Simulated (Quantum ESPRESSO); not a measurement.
# Bands by layer and vacuum level of monolayer T-SnSe2, part 3 of 6

How far below the vacuum do the levels of monolayer T-SnSe2 lie, and where along the normal do they sit?

Quantum ESPRESSO 7.5; DFT, PBEsol, plane waves, ultrasoft GBRV pseudopotentials, scalar-relativistic (the session's first sound run).

So far, gap on the k-mesh (eV): step 3 (relaxation) 0.768.

**4. Self-consistent run**

The self-consistent run comes first.

scf.in

```
&control
  calculation = 'scf'
  prefix = 'pes'
  outdir = './tmp'
  pseudo_dir = './pp'
  tprnfor = .true.
/
&system
  ibrav = 0
  nat = 3
  ntyp = 2
  ecutwfc = 40.0
  ecutrho = 200.0
  occupations = 'smearing'
  nbnd = 21
  smearing = 'fd'
  degauss = 0.00147
/
&electrons
  conv_thr = 1.8e-08
  mixing_beta = 0.3
  electron_maxstep = 120
  mixing_mode = 'local-TF'
/
ATOMIC_SPECIES
Se 78.9710 se_pbesol_v1.uspp.F.UPF
Sn 118.7100 sn_pbesol_v1.4.uspp.F.UPF
CELL_PARAMETERS angstrom
 3.810999840 0.000000000 0.000000000
 -1.905499920 3.300421140 0.000000000
 0.000000000 0.000000000 18.055728380
ATOMIC_POSITIONS crystal
Se 0.333333330 0.666666670 0.587431920
Sn 0.000000000 0.000000000 0.500000000
Se 0.666666670 0.333333330 0.412568080
K_POINTS automatic
12 12 1 0 0 0
```

The run is started by

```console
> OMP_NUM_THREADS=1 mpirun -n 4 pw.x -nk 4 -in scf.in > scf.out
```

Log:

```text
[banner, memory and clock lines left out]
Program PWSCF v.7.5 starts

          URL

     Message from routine setup:
     using ibrav=0 with symmetry is DISCOURAGED, use correct ibrav instead

     G-vector sticks info

     bravais-lattice index     =            0
     lattice parameter (alat)  =       7.2017  a.u.
     unit-cell volume          =    1532.5685 (a.u.)^3
     number of atoms/cell      =            3
     number of atomic types    =            2
     number of electrons       =        26.00
     number of Kohn-Sham states=           21
     kinetic-energy cutoff     =      40.0000  Ry
     charge density cutoff     =     200.0000  Ry
     scf convergence threshold =      1.8E-08
     mixing beta               =       0.3000
     number of iterations used =            8  local-TF  mixing
     Exchange-correlation= SLA  PW   PSX  PSC
                           (   1   4  10   8   0   0   0)

     celldm(1)=   7.201746  celldm(2)=   0.000000  celldm(3)=   0.000000
     celldm(4)=   0.000000  celldm(5)=   0.000000  celldm(6)=   0.000000

     crystal axes: (cart. coord. in units of alat)
               a(1) = (   1.000000   0.000000   0.000000 )
               a(2) = (  -0.500000   0.866025   0.000000 )
               a(3) = (   0.000000   0.000000   4.737793 )

     reciprocal axes: (cart. coord. in units 2 pi/alat)
               b(1) = (  1.000000  0.577351 -0.000000 )
               b(2) = (  0.000000  1.154701  0.000000 )
               b(3) = (  0.000000 -0.000000  0.211069 )

     PseudoPot. # 1 for Se read from file:
     ./pp/se_pbesol_v1.uspp.F.UPF
     Pseudo is Ultrasoft + core correction, Zval =  6.0
     Generated by new atomic code, or converted to UPF format
     Using radial grid of  877 points,  6 beta functions with:
                l(1) =   0
                l(2) =   0
                l(3) =   1
                l(4) =   1
                l(5) =   2
                l(6) =   2
     Q(r) pseudized with  8 coefficients,  rinner =    1.300   1.300   1.300
                                                       1.300   1.300

     PseudoPot. # 2 for Sn read from file:
     ./pp/sn_pbesol_v1.4.uspp.F.UPF
     Pseudo is Ultrasoft + core correction, Zval = 14.0
     Generated by new atomic code, or converted to UPF format
     Using radial grid of  891 points,  6 beta functions with:
                l(1) =   0
                l(2) =   0
                l(3) =   1
                l(4) =   1
                l(5) =   2
                l(6) =   2
     Q(r) pseudized with  8 coefficients,  rinner =    1.350   1.350   1.350
                                                       1.350   1.350

     atomic species   valence    mass     pseudopotential
     Se                6.00    78.97100     Se( 1.00)
     Sn               14.00   118.71000     Sn( 1.00)

     12 Sym. Ops., with inversion, found

   Cartesian axes

     site n.     atom                  positions (alat units)
         1        Se     tau(   1) = (  -0.0000000   0.5773500   2.7831308  )
         2        Sn     tau(   2) = (   0.0000000   0.0000000   2.3688965  )
         3        Se     tau(   3) = (   0.5000000   0.2886750   1.9546622  )

     number of k points=    19  Fermi-Dirac smearing, width (Ry)=  0.0015
                       cart. coord. in units 2pi/alat
        k(    1) = (   0.0000000   0.0000000   0.0000000), wk =   0.0138889
        k(    2) = (   0.0000000   0.0962251   0.0000000), wk =   0.0833333
        k(    3) = (   0.0000000   0.1924502   0.0000000), wk =   0.0833333
        k(    4) = (   0.0000000   0.2886753   0.0000000), wk =   0.0833333
        k(    5) = (   0.0000000   0.3849004   0.0000000), wk =   0.0833333
        k(    6) = (   0.0000000   0.4811254   0.0000000), wk =   0.0833333
        k(    7) = (   0.0000000  -0.5773505   0.0000000), wk =   0.0416667
        k(    8) = (   0.0833333   0.1443376   0.0000000), wk =   0.0833333
        k(    9) = (   0.0833333   0.2405627   0.0000000), wk =   0.1666667
        k(   10) = (   0.0833333   0.3367878   0.0000000), wk =   0.1666667
        k(   11) = (   0.0833333   0.4330129   0.0000000), wk =   0.1666667
        k(   12) = (   0.0833333   0.5292380   0.0000000), wk =   0.1666667
        k(   13) = (   0.1666667   0.2886753   0.0000000), wk =   0.0833333
        k(   14) = (   0.1666667   0.3849004   0.0000000), wk =   0.1666667
        k(   15) = (   0.1666667   0.4811254   0.0000000), wk =   0.1666667
        k(   16) = (   0.1666667   0.5773505   0.0000000), wk =   0.0833333
        k(   17) = (   0.2500000   0.4330129   0.0000000), wk =   0.0833333
        k(   18) = (   0.2500000   0.5292380   0.0000000), wk =   0.1666667
        k(   19) = (   0.3333333   0.5773505   0.0000000), wk =   0.0277778

     Dense  grid:    73125 G-vectors     FFT dimensions: (  36,  36, 160)

     Smooth grid:    52511 G-vectors     FFT dimensions: (  30,  30, 144)

     Initial potential from superposition of free atoms

     starting charge      24.9998, renormalised to      26.0000

     negative rho (up, down):  2.187E-04 0.000E+00
     Starting wfcs are   17 randomized atomic wfcs +    4 random wfcs

     per-process dynamical memory:    62.1 Mb

     Self-consistent Calculation

     iteration #  1     ecut=    40.00 Ry     beta= 0.30
     Davidson diagonalization with overlap
     ethr =  1.00E-02,  avg # of iterations =  9.4

     negative rho (up, down):  1.281E-04 0.000E+00

     total energy              =    -245.70892412 Ry
     estimated scf accuracy    <       0.46994280 Ry

     iteration #  2     ecut=    40.00 Ry     beta= 0.30
     Davidson diagonalization with overlap
     ethr =  1.81E-03,  avg # of iterations =  1.1

     negative rho (up, down):  1.444E-04 0.000E+00

     total energy              =    -245.51692150 Ry
     estimated scf accuracy    <       0.30423748 Ry

     iteration #  3     ecut=    40.00 Ry     beta= 0.30
     Davidson diagonalization with overlap
     ethr =  1.17E-03,  avg # of iterations =  2.3

     negative rho (up, down):  1.226E-04 0.000E+00

     total energy              =    -245.58835364 Ry
     estimated scf accuracy    <       0.00762513 Ry

     iteration #  4     ecut=    40.00 Ry     beta= 0.30
     Davidson diagonalization with overlap
     ethr =  2.93E-05,  avg # of iterations =  8.4

     negative rho (up, down):  2.480E-04 0.000E+00

     total energy              =    -245.58751473 Ry
     estimated scf accuracy    <       0.00354014 Ry

     iteration #  5     ecut=    40.00 Ry     beta= 0.30
     Davidson diagonalization with overlap
     ethr =  1.36E-05,  avg # of iterations =  2.2

     negative rho (up, down):  2.705E-04 0.000E+00

     total energy              =    -245.58703811 Ry
     estimated scf accuracy    <       0.00160976 Ry

     iteration #  6     ecut=    40.00 Ry     beta= 0.30
     Davidson diagonalization with overlap
     ethr =  6.19E-06,  avg # of iterations =  2.2

     negative rho (up, down):  3.653E-04 0.000E+00

     total energy              =    -245.58743265 Ry
     estimated scf accuracy    <       0.00002288 Ry

     iteration #  7     ecut=    40.00 Ry     beta= 0.30
     Davidson diagonalization with overlap
     ethr =  8.80E-08,  avg # of iterations =  6.3

     negative rho (up, down):  3.922E-04 0.000E+00

     total energy              =    -245.58746514 Ry
     estimated scf accuracy    <       0.00001028 Ry

     iteration #  8     ecut=    40.00 Ry     beta= 0.30
     Davidson diagonalization with overlap
     ethr =  3.95E-08,  avg # of iterations =  2.4

     negative rho (up, down):  4.269E-04 0.000E+00

     total energy              =    -245.58746441 Ry
     estimated scf accuracy    <       0.00000460 Ry

     iteration #  9     ecut=    40.00 Ry     beta= 0.30
     Davidson diagonalization with overlap
     ethr =  1.77E-08,  avg # of iterations =  2.2

     negative rho (up, down):  4.177E-04 0.000E+00

     total energy              =    -245.58746544 Ry
     estimated scf accuracy    <       0.00000079 Ry

     iteration # 10     ecut=    40.00 Ry     beta= 0.30
     Davidson diagonalization with overlap
     ethr =  3.05E-09,  avg # of iterations =  2.3

     negative rho (up, down):  3.652E-04 0.000E+00

     total energy              =    -245.58746524 Ry
     estimated scf accuracy    <       0.00000052 Ry

     iteration # 11     ecut=    40.00 Ry     beta= 0.30
     Davidson diagonalization with overlap
     ethr =  2.01E-09,  avg # of iterations =  2.8

     negative rho (up, down):  3.582E-04 0.000E+00

     total energy              =    -245.58746541 Ry
     estimated scf accuracy    <       0.00000003 Ry

     iteration # 12     ecut=    40.00 Ry     beta= 0.30
     Davidson diagonalization with overlap
     ethr =  1.30E-10,  avg # of iterations =  4.9

     negative rho (up, down):  3.317E-04 0.000E+00

     End of self-consistent calculation

          k = 0.0000 0.0000 0.0000 (  6591 PWs)   bands (ev):

   -22.8587 -22.8587 -22.8184 -22.8067 -22.8067 -15.4289 -14.0346  -7.4405
    -2.9288  -2.2703  -2.2703  -1.8637  -1.8637  -0.1649   1.2366   2.8166
     2.8166   3.7603   3.9987   4.8029   6.1374

          k = 0.0000 0.0962 0.0000 (  6561 PWs)   bands (ev):

   -22.8616 -22.8559 -22.8164 -22.8087 -22.8066 -15.3606 -13.9857  -7.4555
    -2.9524  -2.8747  -2.5163  -2.2472  -1.7923   0.2405   1.7014   2.6536
     2.9873   3.9197   4.0568   4.9623   5.9954

          k = 0.0000 0.1925 0.0000 (  6561 PWs)   bands (ev):

   -22.8703 -22.8489 -22.8150 -22.8091 -22.8055 -15.1604 -13.8504  -7.5401
    -4.0289  -3.0652  -2.9609  -2.7506  -1.7892   0.5051   2.0447   3.1651
     3.3888   4.1607   4.3330   5.2918   5.5361

          k = 0.0000 0.2887 0.0000 (  6505 PWs)   bands (ev):

   -22.8835 -22.8414 -22.8208 -22.8019 -22.8007 -14.8449 -13.6646  -7.7967
    -4.9867  -3.7302  -3.4053  -2.6338  -1.8820   0.0718   2.3035   3.7097
     3.7735   4.3889   4.8851   5.1325   5.8052

          k = 0.0000 0.3849 0.0000 (  6534 PWs)   bands (ev):

   -22.8976 -22.8368 -22.8263 -22.7954 -22.7917 -14.4518 -13.4926  -8.2528
    -5.6837  -4.0961  -3.7655  -2.5288  -2.0015  -0.4907   2.3742   3.6048
     3.9740   4.5080   5.1584   5.6722   6.2583

          k = 0.0000 0.4811 0.0000 (  6556 PWs)   bands (ev):

   -22.9081 -22.8351 -22.8301 -22.7888 -22.7850 -14.0603 -13.4170  -8.7037
    -6.1344  -4.1640  -3.9965  -2.5044  -2.0933  -0.8856   2.3055   3.5170
     4.0269   4.1009   5.9005   6.4417   6.9900

          k = 0.0000-0.5774 0.0000 (  6560 PWs)   bands (ev):

   -22.9120 -22.8348 -22.8314 -22.7861 -22.7825 -13.8559 -13.4364  -8.8893
    -6.2975  -4.1429  -4.0758  -2.5211  -2.1270  -1.0189   2.2616   3.6341
     3.7709   4.0313   6.8291   6.8892   7.1209

          k = 0.0833 0.1443 0.0000 (  6573 PWs)   bands (ev):

   -22.8668 -22.8518 -22.8129 -22.8119 -22.8056 -15.2263 -13.8935  -7.5046
    -3.5415  -3.3766  -2.8581  -2.2147  -2.0371   0.5554   2.2406   2.5638
     3.3778   4.1690   4.1790   5.2321   5.6445

          k = 0.0833 0.2406 0.0000 (  6546 PWs)   bands (ev):

[...]
3.7117   4.4245   4.6365   5.2861   5.6791

          k = 0.0833 0.3368 0.0000 (  6542 PWs)   bands (ev):

[...]
3.8196   4.6164   5.0826   5.4381   6.0647

          k = 0.0833 0.4330 0.0000 (  6552 PWs)   bands (ev):

[...]
3.8795   4.4327   5.5881   6.1314   6.6506

          k = 0.0833 0.5292 0.0000 (  6544 PWs)   bands (ev):

[...]
3.8305   4.0527   6.4331   6.9376   7.4106

          k = 0.1667 0.2887 0.0000 (  6539 PWs)   bands (ev):

[...]
3.8379   4.7740   5.0267   5.5200   5.8835

          k = 0.1667 0.3849 0.0000 (  6532 PWs)   bands (ev):

[...]
4.0910   4.8686   5.4940   5.9386   6.2243

          k = 0.1667 0.4811 0.0000 (  6561 PWs)   bands (ev):

[...]
4.0889   4.6472   6.1720   6.6901   7.1198

          k = 0.1667 0.5774 0.0000 (  6560 PWs)   bands (ev):

   -22.8995 -22.8474 -22.8237 -22.7929 -22.7838 -13.7283 -13.3980  -8.9232
    -6.0609  -4.9552  -4.3997  -2.6878  -2.4848  -0.2007   3.3400   3.4925
     3.9713   4.5089   7.0318   7.0611   7.3135

          k = 0.2500 0.4330 0.0000 (  6537 PWs)   bands (ev):

   -22.8901 -22.8532 -22.8178 -22.8031 -22.7834 -13.9428 -13.3527  -8.7123
    -5.7472  -5.2107  -4.3098  -3.0342  -2.2971   0.1974   3.0148   3.8335
     4.4670   5.6242   5.6706   6.1833   6.6873

          k = 0.2500 0.5292 0.0000 (  6565 PWs)   bands (ev):

   -22.8875 -22.8594 -22.8156 -22.8004 -22.7846 -13.6537 -13.3725  -8.9444
    -5.7851  -5.3679  -4.7496  -2.8457  -2.4642   0.0740   3.2764   3.6739
     4.6225   5.5151   6.6967   6.8422   7.1380

          k = 0.3333 0.5774 0.0000 (  6561 PWs)   bands (ev):

   -22.8739 -22.8739 -22.8070 -22.8070 -22.7858 -13.4610 -13.4610  -9.0153
    -5.5356  -5.5356  -5.1510  -2.6551  -2.6551   0.0802   3.5065   3.5065
     4.8858   6.3176   6.9252   6.9252   7.0225

     the Fermi energy is    -1.3902 ev

!    total energy              =    -245.58746549 Ry
     estimated scf accuracy    <       0.00000002 Ry
     smearing contrib. (-TS)   =      -0.00000000 Ry
     internal energy E=F+TS    =    -245.58746549 Ry

     The total energy is F=E-TS. E is the sum of the following terms:
     one-electron contribution =    -696.80102144 Ry
     hartree contribution      =     355.52110685 Ry
     xc contribution           =    -101.41100108 Ry
     ewald contribution        =     197.10345018 Ry

     convergence has been achieved in  12 iterations

     negative rho (up, down):  3.317E-04 0.000E+00

     Forces acting on atoms (cartesian axes, Ry/au):

     atom    1 type  1   force =     0.00000000    0.00000000    0.00228196
     atom    2 type  2   force =     0.00000000    0.00000000    0.00000000
     atom    3 type  1   force =    -0.00000000   -0.00000000   -0.00228196

     Total force =     0.003227     Total SCF correction =     0.000059

     XML data file, charge density, pseudopotentials, collected wavefunctions

                                        0.00s GPU  (     292 calls)
```

The job ended after 19 s (4 MPI ranks of AMD EPYC 7R43, shared host).

This step gave:

```yaml
free_energy: -3341.3877 eV
fermi_energy: -1.390 eV
gap_on_the_k_mesh: 0.7703 eV
```

**5. Planar potential and vacuum level**

pp.x writes the bare plus Hartree potential and average.x takes its planar mean, whose flat part in the vacuum is the vacuum level.

pp.in

```
&inputpp
  prefix = 'pes'
  outdir = './tmp'
  filplot = 'v.dat'
  plot_num = 11
/
```

average.in

```
1
v.dat
1.0
400
3
3.779
```

The run is started by

```console
> OMP_NUM_THREADS=1 pp.x -in pp.in > pp.out
> OMP_NUM_THREADS=1 average.x < average.in > average.out
```

Log:

```text
[banner, memory and clock lines left out]
Program POST-PROC v.7.5 starts

          URL

     ./tmp/pes.save/

     IMPORTANT: XC functional enforced from input :
     Exchange-correlation= PBESOL
                           (   1   4  10   8   0   0   0)
     Any further DFT definition will be discarded
     Please, verify this is what you really want

     G-vector sticks info

     negative rho (up, down):  3.317E-04 0.000E+00

     Calling punch_plot, plot_num =  11
     Writing data to file  v.dat
     Message from routine chdens:
     namelist plot not found or invalid, exiting
```

It took 3.7 s on 1 MPI rank.

This step gave:

- ionisation potential, upper face: 6.026 eV
- upper vacuum level less the lowest empty level (Kohn–Sham affinity): 5.256 eV
- ionisation potential, lower face: 6.026 eV

From the valence-band maximum. Table of planar mean, electrostatic potential by z:

```csv
z (Å),"planar mean, electrostatic potential (eV)"
0.0,6.03
0.5,6.03
1.0,6.03
1.5,6.03
2.0,6.03
2.5,6.03
3.0,6.03
3.5,6.03
4.0,6.02
4.5,6.02
5.0,6.00
5.5,5.90
6.0,5.47
6.5,3.56
7.0,-4.11
7.5,-10.8
8.0,-5.09
8.5,-6.70
9.0,-11.2
9.5,-7.39
10.0,-4.54
10.5,-10.6
11.0,-5.32
11.5,3.12
12.0,5.37
12.5,5.88
13.0,5.99
13.5,6.02
14.0,6.02
14.5,6.03
15.0,6.03
15.5,6.03
16.0,6.03
16.5,6.03
17.0,6.03
17.5,6.03
18.0,6.03
```

(Continued in part 4 of 6.)

[Logs are printed without paths, hosts, clocks, repeated set-up lines and the standing remarks that a program may print on its own settings, such as how far it seeks lower states.]

[Hosts, paths, dates, database ids (printed as entryN), source tags and the programs' standing remarks are cut or masked in the printed files.]

[Maps of the electrostatic potential energy from the unnamed code leave out the sawtooth potential of an applied field or a dipole correction, so their vacuum need not be flat; work functions include it.]
